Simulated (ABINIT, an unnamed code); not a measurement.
# Calculated records

## ZrB2 (P6/mmm): zone-centre phonons

Symmetry: P6/mmm, No. 191, hexagonal system. Conventional cell: a = 3.133 Å, b = 3.133 Å, c = 3.489 Å, α = 90.00°, β = 90.00°, γ = 120.00°. Nearest to Zr lie 12 B at 2.51 Å. Nearest to B lie 3 B at 1.81 Å and 6 Zr at 2.51 Å. Farther neighbours are not listed.

```xyz
3
Lattice="3.1332 0.0000 0.0000 -1.5666 2.7135 0.0000 0.0000 0.0000 3.4891" Properties=species:S:1:pos:R:3 pbc="T T T"
Zr    0.0000    0.0000    0.0000
B     0.0000    1.8090    1.7446
B     1.5666    0.9045    1.7446
```

```yaml
method: DFT LDA, scalar-relativistic, plane waves, JTH PAW pseudopotentials
program: ABINIT 10.8.3
settings_of_one_run: cutoff 18 Ha, 9×9×8 k-mesh, nonlocal form spherical harmonics, Gaussian occupations, smearing width 0.01 Ha, q point (0, 0, 0), tolvrs 1.00e-10
cost: 3 runs, 3.4 min in all on 4 MPI ranks of Arm Neoverse N1, shared host (the runs of this entry)
notes: In a metal the frequencies hang on the k mesh and the smearing, most of all near Kohn anomalies.
space_group_after_relaxation: P6/mmm
volume_per_atom: 9.89 Å³
highest_optical_zone_centre_mode_no_lo_to_term: 791.4 cm⁻¹
lowest_optical_zone_centre_mode: 465.1 cm⁻¹
```

At the LDA level the optical modes of ZrB2 (P6/mmm) at the zone centre run from 465 to 791 cm⁻¹. These are harmonic frequencies at zero temperature: anharmonic shifts and linewidths and thermal expansion are left out.

[Host names and launcher messages were left out of these logs when they were recorded.]

[Logs are printed without paths, hosts, clocks, repeated set-up lines and the standing remarks that a program may print on its own settings, such as how far it seeks lower states.]

[Hosts, paths, dates, database ids (printed as entryN), source tags and the programs' standing remarks are cut or masked in the printed files.]
